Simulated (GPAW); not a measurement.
Entries from a set of simulations; values are calculated unless marked as measured.

```xyz
8
Lattice="4.387 0.000 0.000 -2.193 3.799 0.000 0.000 0.000 7.810" Properties=species:S:1:pos:R:3 pbc="T T T" subject="How the form of the self-energy moves the gap of Li3As (P6_3/mmc)" method="DFT, LDA, plane waves, PAW (and 3 further levels or steps)" program="GPAW 26.7.0" settings_of_one_run="cutoff 600 eV, GPAW PAW setups 1.2.1 data release, 3×3×2 k-mesh, nbands 448" cost="6 runs, 7.9 min in all on 4 MPI ranks of Arm Neoverse V2, shared host (the runs of this entry)" notes="The database entry behind the starting cell is an old determination (1937). The cell and positions come from the Crystallography Open Database and are kept as given unless a step says otherwise. Limits: no spin-orbit coupling. Bands and cutoff are finite, so the gap is not at the basis limit. The miss can reach some tenths of an eV and take either sign; the mesh is an error of its own. The program warns of a poor linear fit in the extrapolation of some level, so the extrapolated values are rough. The 3×3×2 mesh is coarse for this cell, which bears on the long-range parts of exchange and screening." g0w0_godby_needs_plasmon_pole="1.395 eV" one_shot_hse06="1.470 eV" g0w0_extrapolated_in_the_cutoff="1.632 eV" one_shot_pbe0="2.058 eV" g0w0_full_frequency_hilbert_transform="1.455 eV" known_limits="not at the basis limit; no spin-orbit coupling; coarse k mesh"
Li    0.000    0.000    1.952
Li    0.000    0.000    5.857
Li    0.000    2.533    4.663
Li    2.193    1.266    0.758
Li    0.000    2.533    7.052
Li    2.193    1.266    3.147
As    0.000    2.533    1.952
As    2.193    1.266    5.857
```

[Paths, hosts, dates, memory and timing lines, banners, echoed tables and standing remarks are left out of the program output.]

[Logs are printed without paths, hosts, clocks, repeated set-up lines and the standing remarks that a program may print on its own settings, such as how far it seeks lower states.]

[Runs of the session that timed out or met a known fault of the program may be left out.]

[Hosts, paths, dates, database ids (printed as entryN), source tags and the programs' standing remarks are cut or masked in the printed files.]
